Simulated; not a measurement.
# Sc_i (4-fold void) (0) in a 48-atom cell of ScF3 (Pm-3m)

Wanted: the geometry of Sc_i (4-fold void) at charge 0 in ScF3 (Pm-3m), and the states that it brings. We take a cell of 48 host atoms with 1 Sc put in.

Program: an electronic-structure code. Level of theory: plane-wave PAW DFT, LDA; relaxation and single points of a defect supercell. Results are calculated unless marked as measured.

## Step 1: The structure

The cell holds 49 atoms: 13 Sc and 36 F. Its edges and angles: a = 8.884 Å, b = 8.884 Å, c = 11.238 Å, α = 71.6°, β = 71.6°, γ = 66.4°. It derives from ScF3 (space group Pm-3m). Nearest the centre at fractional (0.251, 0.749, 0.375): Sc49 at 0.00 Å, F20 at 1.98 Å, F11 at 1.98 Å, F9 at 1.99 Å, F21 at 1.99 Å, Sc5 at 2.80 Å, Sc3 at 2.81 Å, Sc6 at 2.81 Å.

Known beforehand: the electronic dielectric constant, 2.28, and the static one, 7.95, computed on the host (DFPT, LDA).

The cell's shortest repeat is 8.9 Å.

The run is spin-polarised, with the moment locked to 1 μB.

## Step 2: Relaxation, LDA

The atoms start from small random displacements. Forces are taken at one point at (¼, ¼, ¼). The electron count is odd, so at least one spin is unpaired; this run locks the moment at 1 μB.

Contents of q0_M1.relax/input.yaml:

```yaml
crystal:
  lattice:
    - [-2.80940476, 4.86603183, 6.88161698]
    - [5.61880952, 5.0e-08, 6.88161701]
    - [5.61880952, 9.73206357, -7.0e-08]
  atoms:
    - { symbol: Sc, position: [0.0, 0.0, 0.0] }
    - { symbol: Sc, position: [0.0, 0.33333333, 0.16666667] }
    - { symbol: Sc, position: [0.0, 0.66666667, 0.33333333] }
    - { symbol: Sc, position: [0.5, 0.16666667, 0.08333333] }
    - { symbol: Sc, position: [0.5, 0.5, 0.25] }
    - { symbol: Sc, position: [0.5, 0.83333333, 0.41666667] }
    - { symbol: F, position: [1.75e-06, 0.16666491, 0.08333421] }
    - { symbol: F, position: [1.75e-06, 0.49999825, 0.25000088] }
    - { symbol: F, position: [1.75e-06, 0.83333158, 0.41666754] }
    - { symbol: F, position: [0.50000175, 0.33333158, 0.16666754] }
    - { symbol: F, position: [0.50000175, 0.66666491, 0.33333421] }
    - { symbol: F, position: [0.50000175, 0.99999825, 8.8e-07] }
    - { symbol: F, position: [0.49999825, 1.75e-06, 0.25000088] }
    - { symbol: F, position: [0.49999825, 0.33333509, 0.41666754] }
    - { symbol: F, position: [0.49999825, 0.66666842, 0.08333421] }
    - { symbol: F, position: [0.99999825, 0.16666842, 0.33333421] }
    - { symbol: F, position: [0.99999825, 0.50000175, 8.8e-07] }
    - { symbol: F, position: [0.99999825, 0.83333509, 0.16666754] }
    - { symbol: F, position: [0.25, 0.25, 0.12499825] }
    - { symbol: F, position: [0.25, 0.58333333, 0.29166491] }
    - { symbol: F, position: [0.25, 0.91666667, 0.45833158] }
    - { symbol: F, position: [0.75, 0.08333333, 0.04166491] }
    - { symbol: F, position: [0.75, 0.41666667, 0.20833158] }
    - { symbol: F, position: [0.75, 0.75, 0.37499825] }
    - { symbol: Sc, position: [0.0, 0.0, 0.5] }
    - { symbol: Sc, position: [0.0, 0.33333333, 0.66666667] }
    - { symbol: Sc, position: [0.0, 0.66666667, 0.83333333] }
    - { symbol: Sc, position: [0.5, 0.16666667, 0.58333333] }
    - { symbol: Sc, position: [0.5, 0.5, 0.75] }
    - { symbol: Sc, position: [0.5, 0.83333333, 0.91666667] }
    - { symbol: F, position: [1.75e-06, 0.16666491, 0.58333421] }
    - { symbol: F, position: [1.75e-06, 0.49999825, 0.75000088] }
    - { symbol: F, position: [1.75e-06, 0.83333158, 0.91666754] }
    - { symbol: F, position: [0.50000175, 0.33333158, 0.66666754] }
    - { symbol: F, position: [0.50000175, 0.66666491, 0.83333421] }
    - { symbol: F, position: [0.50000175, 0.99999825, 0.50000088] }
    - { symbol: F, position: [0.49999825, 1.75e-06, 0.75000088] }
    - { symbol: F, position: [0.49999825, 0.33333509, 0.91666754] }
    - { symbol: F, position: [0.49999825, 0.66666842, 0.58333421] }
    - { symbol: F, position: [0.99999825, 0.16666842, 0.83333421] }
    - { symbol: F, position: [0.99999825, 0.50000175, 0.50000088] }
    - { symbol: F, position: [0.99999825, 0.83333509, 0.66666754] }
    - { symbol: F, position: [0.25, 0.25, 0.62499825] }
    - { symbol: F, position: [0.25, 0.58333333, 0.79166491] }
    - { symbol: F, position: [0.25, 0.91666667, 0.95833158] }
    - { symbol: F, position: [0.75, 0.08333333, 0.54166491] }
    - { symbol: F, position: [0.75, 0.41666667, 0.70833158] }
    - { symbol: F, position: [0.75, 0.75, 0.87499825] }
    - { symbol: Sc, position: [0.250965, 0.749035, 0.374517] }
  host:
    repeats: [1, 1, 2]
    atoms:
      - { symbol: Sc, position: [0.0, 0.0, 0.0] }
      - { symbol: Sc, position: [0.0, 0.33333333, 0.33333333] }
      # ... 22 more atoms of the perfect host
basis:
  ecutwfc: 420
  xc_grid: 2
hamiltonian:
  xc: lda
kpoints:
  mp_grid: { grid: [1, 1, 1], shift: [0.25, 0.25, 0.25] }
magnetization:
  spin_polarized: true
  initial_magnetization: 1
  spin_locking: { lock_magnetization: hard }
scf:
  occupations: { method: fixed }
  max_iter: 100
output:
  forces: true
  charged_corrections:
    epsilon: 2.28
    static_epsilon: 7.95
    defect_position: [0.250965, 0.749035, 0.374517]
relax:
  f_tol: 0.02
  max_steps: 80
  random_displacement: { seed: 2138 }
checkpoint:
  write: "../q0_M1.relax.run"
  compress: false
  write_wavefunctions: true
  write_every: 100000
```

The run is started by

```bash
$ dft run input.yaml --threads 4 --pin off --max-ram 6594MiB --backend cpu --events-out ev --progress --plain --runs-dir out
```

Numbers of over 12 decimals in the logs are rounded to 6 here.

The log of the run:

```text
[... repeated set-up lines and file paths are left out, and long positions are rounded to six places ...]
Engine: dft, aarch64-unknown-linux-gnu
Pseudopotentials: kind: paw
Pseudopotential: Sc, paw, valence charge 11, recommended cutoff 420 eV (normal), Sc.paw
Pseudopotential: F, paw, valence charge 7, recommended cutoff 420 eV (normal), F.paw
Functional definition: SPW92
  exchange = slater_x
  correlation = pw_c
Crystal: 49 atoms, lattice volume = 752.610 Å³
Basis set: ecut = 420 eV, 14745 PW (Γ), exchange–correlation on 120×120×160 points (8 copies of the dense FFT grid, shifted against one another)
Bands: 247, of which v1, the nominal top of the filled ones, is band 198 counted from 1 (197 counted from 0)
Symmetry: 1 space group operations
k-points: 1
Non-local potential: Sc, projectors of the file, l = 0: 3, l = 1: 2, l = 2: 3, l = 3: 1
Non-local potential: F, projectors of the file, l = 0: 2, l = 1: 2, l = 2: 1
PAW form: soft (Blöchl's): semilocal exchange-correlation on the pseudo side does not see the compensation charge
PAW frozen core: Sc, regenerated for the run's functional, and the local potential with it (the file was generated under x = pbe(κ = 0.804, μ = 0.219515), c = pbe(β = 0.066725))
PAW frozen core: F, regenerated for the run's functional, and the local potential with it (the file was generated under x = pbe(κ = 0.804, μ = 0.219515), c = pbe(β = 0.066725))
PAW one-centre angular grid: Sc, 590 points (default); XC on 64 Gauss nodes
PAW one-centre angular grid: F, 110 points (default); XC on 64 Gauss nodes
Initial density: superposition of atomic densities (chi_scale 0.1, normalization cell, long waves kept (reshape's long-wave potential 0.71 eV rms))
Starting moments: Σ|m| = 1 μB on 49 of 49 sites
Initial wavefunctions: pseudopotential atomic-orbital guess
Functional: x = slater, c = lda
SCF iter   1: F=—  HF=-55869.849976 eV  |F-HF|=—  |Δ(HF+E_count)|=         —  Δρ=1.05e-1 (↑1.02e-1 ↓1.05e-1)  dr2=6.38e2  dr2_m=2.02e-1  M=1.000 μB ∫|m|=1.082 μB  β_m=0.30  ethr=3.10e-3  ⟨swp⟩=4.0  Hψ=1488  notcnv=0  defer=50
preconditioner: auto → Resta (q_TF=auto, 2.450 Å⁻¹)  ε∞=6.1  [insulator: Δε(μ)=0.061 eV  Ē_g=10.240 eV  n_scr=198 (ndim 8)  ℏωp=23.1 eV  f_vac=0.159  ε∞_Penn≈6.1]
spin=Collinear: Resta preconditioning applied to the charge; magnetization (m = ρ↑ − ρ↓) channel mixes plain (no charge-response kernel on spin).
SCF iter   2: F=—  HF=-55830.848045 eV  |F-HF|=—  |Δ(HF+E_count)|=    3.90e1  Δρ=3.38e-2 (↑3.38e-2 ↓3.34e-2)  dr2=4.35e1  dr2_m=8.59e-2  M=1.000 μB ∫|m|=1.048 μB  β_m=0.28  ethr=3.10e-3  ⟨swp⟩=3.0  Hψ=1174  notcnv=0  defer=88
SCF iter   3: F=—  HF=-55823.437245 eV  |F-HF|=—  |Δ(HF+E_count)|=    7.41e0  Δρ=2.11e-2 (↑2.11e-2 ↓2.09e-2)  dr2=2.03e1  dr2_m=4.83e-2  M=1.000 μB ∫|m|=1.045 μB  β_m=0.62  ethr=3.10e-3  ⟨swp⟩=2.0  Hψ=907  notcnv=0  defer=91
SCF iter   4: F=—  HF=-55820.075964 eV  |F-HF|=—  |Δ(HF+E_count)|=    3.36e0  Δρ=1.74e-2 (↑1.74e-2 ↓9.72e-3)  dr2=9.55e0  dr2_m=3.02e-1  M=1.000 μB ∫|m|=1.070 μB  β_m=0.57  ethr=3.10e-3  ⟨swp⟩=4.0  Hψ=945  notcnv=0  defer=94
SCF iter   5: F=—  HF=-55818.954410 eV  |F-HF|=—  |Δ(HF+E_count)|=    1.12e0  Δρ=9.48e-3 (↑9.48e-3 ↓5.66e-3)  dr2=3.54e0  dr2_m=8.36e-2  M=1.000 μB ∫|m|=1.075 μB  β_m=0.75  ethr=2.42e-3  ⟨swp⟩=2.5  Hψ=547  notcnv=0  defer=92
SCF iter   6: F=—  HF=-55818.496398 eV  |F-HF|=—  |Δ(HF+E_count)|=   4.58e-1  Δρ=3.82e-3 (↑3.72e-3 ↓3.82e-3)  dr2=1.09e0  dr2_m=1.76e-3  M=1.000 μB ∫|m|=1.111 μB  β_m=0.72  ethr=8.97e-4  ⟨swp⟩=3.0  Hψ=871  notcnv=0  defer=95
SCF iter   7: F=—  HF=-55818.356765 eV  |F-HF|=—  |Δ(HF+E_count)|=   1.40e-1  Δρ=2.96e-3 (↑2.12e-3 ↓2.96e-3)  dr2=4.18e-1  dr2_m=3.44e-3  M=1.000 μB ∫|m|=1.103 μB  β_m=0.75  ethr=2.77e-4  ⟨swp⟩=2.5  Hψ=607  notcnv=0  defer=93
SCF iter   8: F=—  HF=-55818.335020 eV  |F-HF|=—  |Δ(HF+E_count)|=   2.17e-2  Δρ=1.61e-3 (↑1.30e-3 ↓1.61e-3)  dr2=1.83e-1  dr2_m=4.49e-4  M=1.000 μB ∫|m|=1.098 μB  β_m=0.81  ethr=1.06e-4  ⟨swp⟩=2.5  Hψ=628  notcnv=0  defer=95
SCF iter   9: F=—  HF=-55818.322053 eV  |F-HF|=—  |Δ(HF+E_count)|=   1.30e-2  Δρ=7.58e-4 (↑7.58e-4 ↓7.55e-4)  dr2=4.15e-2  dr2_m=9.86e-5  M=1.000 μB ∫|m|=1.080 μB  β_m=0.74  ethr=4.64e-5  ⟨swp⟩=2.5  Hψ=739  notcnv=0  defer=94
SCF iter  10: F=—  HF=-55818.314528 eV  |F-HF|=—  |Δ(HF+E_count)|=   7.52e-3  Δρ=2.81e-4 (↑2.81e-4 ↓2.45e-4)  dr2=4.51e-3  dr2_m=5.35e-5  M=1.000 μB ∫|m|=1.073 μB  β_m=0.82  ethr=1.05e-5  ⟨swp⟩=3.5  Hψ=781  notcnv=0  defer=95
SCF iter  11: F=—  HF=-55818.315038 eV  |F-HF|=—  |Δ(HF+E_count)|=   5.09e-4  Δρ=1.78e-4 (↑1.78e-4 ↓1.48e-4)  dr2=1.19e-3  dr2_m=1.13e-5  M=1.000 μB ∫|m|=1.072 μB  β_m=0.79  ethr=1.14e-6  ⟨swp⟩=2.5  Hψ=799  notcnv=0  defer=95
SCF iter  12: F=—  HF=-55818.314879 eV  |F-HF|=—  |Δ(HF+E_count)|=   1.59e-4  Δρ=9.26e-5 (↑9.20e-5 ↓9.26e-5)  dr2=2.42e-4  dr2_m=1.53e-6  M=1.000 μB ∫|m|=1.071 μB  β_m=0.72  ethr=3.03e-7  ⟨swp⟩=3.0  Hψ=716  notcnv=0  defer=95
SCF iter  13: F=—  HF=-55818.314859 eV  |F-HF|=—  |Δ(HF+E_count)|=   2.04e-5  Δρ=3.31e-5 (↑3.17e-5 ↓3.31e-5)  dr2=3.61e-5  dr2_m=5.91e-7  M=1.000 μB ∫|m|=1.071 μB  β_m=0.73  ethr=6.14e-8  ⟨swp⟩=3.0  Hψ=706  notcnv=0  defer=95
SCF iter  14: F=—  HF=-55818.314875 eV  |F-HF|=—  |Δ(HF+E_count)|=   1.61e-5  Δρ=1.70e-5 (↑1.70e-5 ↓1.50e-5)  dr2=9.02e-6  dr2_m=9.57e-8  M=1.000 μB ∫|m|=1.072 μB  β_m=0.72  ethr=2.53e-9  ⟨swp⟩=4.5  Hψ=1219  notcnv=0
SCF iter  15: F=-55818.314878 eV  HF=-55818.314879 eV  |F-HF|=2.80e-7  |Δ(HF+E_count)|=   3.72e-6  Δρ=6.80e-6 (↑6.35e-6 ↓6.80e-6)  dr2=2.26e-6  dr2_m=1.29e-8  M=1.000 μB ∫|m|=1.072 μB  ethr=2.28e-9  ⟨swp⟩=4.0  Hψ=1206  notcnv=0
SCF 1 converged in 15 iterations: F = -55818.314878 eV  dr2 = 2.26e-6
  greatest PAW one-centre occupation: 0.998 electrons in one spin orbital (limit 2), on the Sc atom at site 27 (counted from 0), in its partial waves of l = 0
relax step   1: F+E_penalty+E_count = -55818.31487845 eV  Δ(F+E_penalty+E_count) = +0.000e0 eV  max|allowed force component| = 2.237e0 eV/Å  Δτ_max = 0.0000 Å  (15 SCF iters, dr2 threshold 1.00e-5 eV, accepted)
[... the SCF cycles and remarks between the steps are left out from here to the last step ...]
relax step   2: F+E_penalty+E_count = -55819.47127057 eV  Δ(F+E_penalty+E_count) = -1.156e0 eV  max|allowed force component| = 1.102e0 eV/Å  Δτ_max = 0.0847 Å  (6 SCF iters, dr2 threshold 1.00e-4 eV, accepted)
relax step   3: F+E_penalty+E_count = -55819.89659668 eV  Δ(F+E_penalty+E_count) = -4.253e-1 eV  max|allowed force component| = 3.711e-1 eV/Å  Δτ_max = 0.2000 Å  (7 SCF iters, dr2 threshold 7.59e-5 eV, accepted)
[...]
SCF iter   2: F=—  HF=-55820.155937 eV  |F-HF|=—  |Δ(HF+E_count)|=   1.40e-3  Δρ=4.33e-4 (↑4.33e-4 ↓3.05e-4)  dr2=3.01e-3  dr2_m=1.72e-4  M=1.000 μB ∫|m|=1.098 μB  β_m=0.42  ethr=2.21e-6  ⟨swp⟩=2.0  Hψ=829  notcnv=0  defer=95
SCF iter   3: F=—  HF=-55820.155818 eV  |F-HF|=—  |Δ(HF+E_count)|=   1.19e-4  Δρ=9.02e-4 (↑9.02e-4 ↓2.12e-4)  dr2=2.08e-2  dr2_m=1.12e-3  M=1.000 μB ∫|m|=1.097 μB  β_m=0.31  ethr=7.62e-7  ⟨swp⟩=2.0  Hψ=713  notcnv=0  defer=95  recentre
SCF iter   4: F=—  HF=-55820.155488 eV  |F-HF|=—  |Δ(HF+E_count)|=   3.30e-4  Δρ=5.98e-4 (↑5.98e-4 ↓1.22e-4)  dr2=7.99e-3  dr2_m=5.54e-4  M=1.000 μB ∫|m|=1.099 μB  β_m=0.26  ethr=7.62e-7  ⟨swp⟩=2.5  Hψ=781  notcnv=0  defer=93
SCF iter   5: F=—  HF=-55820.155236 eV  |F-HF|=—  |Δ(HF+E_count)|=   2.52e-4  Δρ=8.28e-5 (↑8.28e-5 ↓5.70e-5)  dr2=1.14e-4  dr2_m=9.07e-6  M=1.000 μB ∫|m|=1.098 μB  β_m=0.40  ethr=7.62e-7  ⟨swp⟩=2.0  Hψ=705  notcnv=0  defer=89
SCF iter   6: F=—  HF=-55820.155205 eV  |F-HF|=—  |Δ(HF+E_count)|=   3.11e-5  Δρ=2.84e-5 (↑2.84e-5 ↓2.58e-5)  dr2=2.25e-5  dr2_m=6.70e-7  M=1.000 μB ∫|m|=1.098 μB  β_m=0.40  ethr=2.89e-8  ⟨swp⟩=2.0  Hψ=779  notcnv=0  defer=86
SCF iter   7: F=—  HF=-55820.156380 eV  |F-HF|=—  |Δ(HF+E_count)|=   1.18e-3  Δρ=1.14e-5 (↑1.14e-5 ↓1.08e-5)  dr2=3.55e-6  dr2_m=2.10e-7  M=1.000 μB ∫|m|=1.098 μB  β_m=0.41  ethr=5.70e-9  ⟨swp⟩=2.5  Hψ=824  notcnv=0  defer=86
SCF iter   8: F=—  HF=-55820.156380 eV  |F-HF|=—  |Δ(HF+E_count)|=   3.46e-8  Δρ=7.71e-6 (↑7.71e-6 ↓5.31e-6)  dr2=1.21e-6  dr2_m=1.29e-7  M=1.000 μB ∫|m|=1.098 μB  β_m=0.54  ethr=8.99e-10  ⟨swp⟩=2.5  Hψ=706  notcnv=0  defer=86
SCF iter   9: F=—  HF=-55820.156380 eV  |F-HF|=—  |Δ(HF+E_count)|=   1.80e-7  Δρ=6.31e-6 (↑6.31e-6 ↓3.09e-6)  dr2=8.07e-7  dr2_m=8.32e-8  M=1.000 μB ∫|m|=1.098 μB  β_m=0.51  ethr=3.07e-10  ⟨swp⟩=2.5  Hψ=743  notcnv=0  defer=86
SCF iter  10: F=—  HF=-55820.156380 eV  |F-HF|=—  |Δ(HF+E_count)|=   3.51e-8  Δρ=4.56e-6 (↑4.56e-6 ↓1.03e-6)  dr2=3.99e-7  dr2_m=4.05e-8  M=1.000 μB ∫|m|=1.098 μB  β_m=0.59  ethr=2.04e-10  ⟨swp⟩=2.0  Hψ=519  notcnv=0  defer=86
iter 11 did not close the SCF: its close was put off for a magnetic moment that had not settled (scf_convergence_deferred on its scf_iter line)
SCF iter  11: F=-55820.156380 eV  HF=-55820.156380 eV  |F-HF|=5.03e-8  |Δ(HF+E_count)|=   1.07e-8  Δρ=2.07e-6 (↑2.07e-6 ↓6.94e-7)  dr2=7.13e-8  dr2_m=9.19e-9  M=1.000 μB ∫|m|=1.098 μB  β_m=0.62  ethr=2.53e-11  ⟨swp⟩=2.5  Hψ=1207  notcnv=0
iter 12 did not close the SCF: its close was put off for a magnetic moment that had not settled (scf_convergence_deferred on its scf_iter line)
SCF iter  12: F=-55820.156380 eV  HF=-55820.156380 eV  |F-HF|=9.84e-9  |Δ(HF+E_count)|=   4.01e-9  Δρ=7.05e-7 (↑7.05e-7 ↓5.07e-7)  dr2=1.26e-8  dr2_m=1.02e-9  M=1.000 μB ∫|m|=1.098 μB  β_m=0.54  ethr=1.80e-11  ⟨swp⟩=1.5  Hψ=1125  notcnv=0
iter 13 did not close the SCF: its close was put off for a magnetic moment that had not settled (scf_convergence_deferred on its scf_iter line)
SCF iter  13: F=-55820.156380 eV  HF=-55820.156380 eV  |F-HF|=1.64e-8  |Δ(HF+E_count)|=  8.00e-11  Δρ=1.00e-6 (↑1.00e-6 ↓2.06e-7)  dr2=2.01e-8  dr2_m=1.86e-9  M=1.000 μB ∫|m|=1.098 μB  β_m=0.52  ethr=3.19e-12  ⟨swp⟩=1.0  Hψ=1132  notcnv=0
SCF iter  14: F=-55820.156380 eV  HF=-55820.156380 eV  |F-HF|=2.22e-9  |Δ(HF+E_count)|=  1.38e-10  Δρ=3.67e-7 (↑3.67e-7 ↓1.36e-7)  dr2=2.86e-9  dr2_m=2.31e-10  M=1.000 μB ∫|m|=1.098 μB  ethr=3.19e-12  ⟨swp⟩=1.0  Hψ=914  notcnv=0
SCF 25 converged in 14 iterations: F = -55820.156380 eV  dr2 = 2.86e-9
relax step  25: F+E_penalty+E_count = -55820.15637995 eV  Δ(F+E_penalty+E_count) = -5.227e-4 eV  max|allowed force component| = 1.194e-2 eV/Å  Δτ_max = 0.0105 Å  (14 SCF iters, accepted)
NSCF: frozen V_eff on 1 k-points
the band table was solved once a step of the walk had ended and its energy, with any forces and stress, was formed, with the checks that follow a solve (2077 applications of the Hamiltonian). They found nothing against the state; [...]
SCF converged after 14 iterations
Stability checked in part: among states of this total moment the steps that led to this state did not find it unstable. No probe was made; neither looks for a lower state of another moment (fixed_total_moment; see scf.lower_state_search)
Magnetization: 1.0000 μB (198.0000 up, 197.0000 down)
Absolute magnetization: 1.0950 μB (∫|ρ↑−ρ↓|, with the PAW one-centre terms)
Spin contamination: 0.0029 ħ² per cell (⟨S²⟩ above its minimum at these occupations)
Per-site moments (μB) at R_I (Å): [(0.036672, 0.815402), (0.027598, 0.814798), (0.023275, 0.810580), [... 46 left out ...]
Free energy (F): -55820.156380 eV
Harris-Foulkes:  -55820.156380 eV  (|F-HF|=2.22e-9)
Internal energy: -55820.156380 eV  (E = F + TS)
E sigma→0 (E₀):  -55820.156380 eV
Fermi energy:    6.782388 (↑ 6.782388, ↓ 6.505703) eV
--- Per-component energies (eV) ---
  E_band       = -4667.871048
  E_kinetic    = 10820.602256
  E_local      = -41004.767997  (includes V_loc(G=0)·N_el)
  E_nonlocal   = 3800.536294
  E_hartree    = 15477.330524
  E_xc         = -4162.419358
  E_vxc        = -5324.520941  (∫ρ·V_xc dr)
  E_paw        = -18569.837771  (= ΣΔE_a)
  E_vpaw       = -3914.454850  (= ΣTr[D̂ρ^β])
  E_aug_tail   = 0.073260  (compensation charges beyond the density's cutoff)
  E_ewald      = -22189.714647
  E_core_change = 8.041058  (= ΣΔE_core)
  E_smearing   = -0.000000  (= −TS)
  E_closure    = -0.000000  (closes the sum)
  Σ components = -55820.156380   (vs F -55820.156380, Δ=0.00e0)
--- Forces (eV/Å), atoms counted from 1 ---
  atom   1  Sc     0.00231220    -0.00039885    -0.00339027
  atom   2  Sc     0.00462857     0.00373948     0.00423122
  atom   3  Sc     0.00469055    -0.00380745    -0.00421338
  [... 1 atom left out ...]
  atom   5  Sc    -0.00209826     0.00571623    -0.00112410
  atom   6  Sc    -0.00575658     0.00139628     0.00226814
  [... 2 atoms left out ...]
  atom   9  F     -0.00149639     0.00057493     0.00227924
  [... 1 atom left out ...]
  atom  11  F      0.00222730    -0.00222429    -0.00408673
  [... 3 atoms left out ...]
  atom  15  F     -0.00030250    -0.00202359    -0.00143011
  [... 4 atoms left out ...]
  atom  20  F      0.00566079     0.01193766     0.00048427
  atom  21  F     -0.00370934     0.00121677    -0.00327288
  [... 3 atoms left out ...]
  atom  25  Sc     0.00280898     0.00208215     0.00207128
  [... 23 atoms left out ...]
  atom  49  Sc     0.00703547     0.00012544     0.00080308
  max |Σ_I F_I| component: 1.67e-5 eV/Å
--- Band table (eV) ---
  k-point 0 ↑: bands = ["-44.8759", "-44.8446", "-44.7500", "-44.7477", [... 239 left out ...] "9.0988", "9.1831", "9.2133", "9.2879"]
  k-point 0 ↓: bands = ["-44.8172", "-44.7727", "-44.6973", "-44.6919", [... 239 left out ...] "9.1321", "9.2167", "9.2486", "9.3246"]
--- Relaxed structure (25 steps of the walk, 23 accepted, 0 SCFs on fresh bases) ---
  F+E_penalty+E_count = -55820.15637995 eV   max|allowed force component| = 1.194e-2 eV/Å
  atoms:
    - { symbol: Sc, position: [0.002265, 0.007730, -0.006943] }
    - { symbol: Sc, position: [0.005979, 0.329686, 0.166496] }
    - { symbol: Sc, position: [-0.001667, 0.672052, 0.321639] }
    [... 1 atom left out ...]
    - { symbol: Sc, position: [0.509886, 0.494900, 0.239723] }
    - { symbol: Sc, position: [0.502227, 0.838029, 0.417027] }
    [... 2 atoms left out ...]
    - { symbol: F, position: [-0.009109, 0.830573, 0.426706] }
    [... 1 atom left out ...]
    - { symbol: F, position: [0.489545, 0.669233, 0.334998] }
    [... 3 atoms left out ...]
    - { symbol: F, position: [0.514409, 0.664793, 0.077040] }
    [... 4 atoms left out ...]
    - { symbol: F, position: [0.256166, 0.587000, 0.261304] }
    - { symbol: F, position: [0.245529, 0.879494, 0.458901] }
    [... 3 atoms left out ...]
    - { symbol: Sc, position: [-0.010837, 0.011237, 0.501027] }
    [... 23 atoms left out ...]
    - { symbol: Sc, position: [0.241659, 0.644807, 0.435470] }
```

The job ended after 10 min (4 threads of Arm Neoverse V2, shared host; peak memory 2.1 GiB; 39 min of CPU time).

Relaxation path (22 of 25):

| step | energy less that of the first step (eV) | largest force component (eV/Å) |
| --- | --- | --- |
| 1 | 0.0000 | 2.2367 |
| 2 | -1.1564 | 1.1019 |
| 3 | -1.5817 | 0.3711 |
| 4 | -1.6514 | 0.1646 |
| 6 | -1.7576 | 0.1580 |
| 7 | -1.7903 | 0.1327 |
| 8 | -1.8017 | 0.0944 |
| 9 | -1.8075 | 0.0979 |
| 10 | -1.8145 | 0.0806 |
| 11 | -1.8202 | 0.0414 |
| 12 | -1.8234 | 0.0250 |
| 14 | -1.8278 | 0.0263 |
| 15 | -1.8292 | 0.0208 |
| 16 | -1.8305 | 0.0268 |
| 17 | -1.8320 | 0.0210 |
| 18 | -1.8336 | 0.0334 |
| 19 | -1.8361 | 0.0355 |
| 20 | -1.8386 | 0.0270 |
| 22 | -1.8403 | 0.0318 |
| 23 | -1.8410 | 0.0205 |
| 24 | -1.8405 | 0.0424 |
| 25 | -1.8415 | 0.0119 |

Relaxation steps 21, 24 were tried and not accepted.

The atoms that moved most (Å, from the sites as typed, ahead of the random displacement, the mean shift of all atoms taken out):

| atom | dx | dy | dz | length |
| --- | --- | --- | --- | --- |
| Sc49 | -0.212 | 0.555 | -0.789 | 0.987 |
| F14 | 0.636 | -0.122 | -0.113 | 0.657 |
| F41 | -0.092 | 0.263 | 0.460 | 0.538 |
| F21 | -0.188 | -0.009 | -0.294 | 0.349 |
| F20 | -0.162 | -0.258 | 0.060 | 0.311 |
| F16 | -0.281 | 0.017 | -0.009 | 0.282 |
| F46 | 0.071 | -0.224 | 0.126 | 0.267 |
| F10 | -0.126 | 0.215 | -0.077 | 0.261 |

The largest force component ends at 0.0119 eV/Å, within the tolerance of 0.02 eV/Å. The energy fell by 1.84 eV, counted from the randomly displaced start.

Neighbours of Sc49 at the end:

| atom | distance (Å) |
| --- | --- |
| F20 | 2.129 |
| F9 | 2.189 |
| F11 | 2.197 |
| F21 | 2.197 |
| F41 | 2.215 |
| F14 | 2.219 |
| Sc3 | 2.739 |
| Sc5 | 2.879 |

(Part 1 of 2 ends here.)

[Logs are printed without paths, hosts, clocks, repeated set-up lines and the standing remarks that a program may print on its own settings, such as how far it seeks lower states.]

[Hosts, paths, dates, database ids (printed as entryN), source tags and the programs' standing remarks are cut or masked in the printed files.]

[A defect's name tells the site on which it was built; relaxed atoms can leave that site.]

[For some hosts the program warned that the k-mesh of the response run may be too coarse for force constants and the static dielectric constant; such warnings are not shown here.]
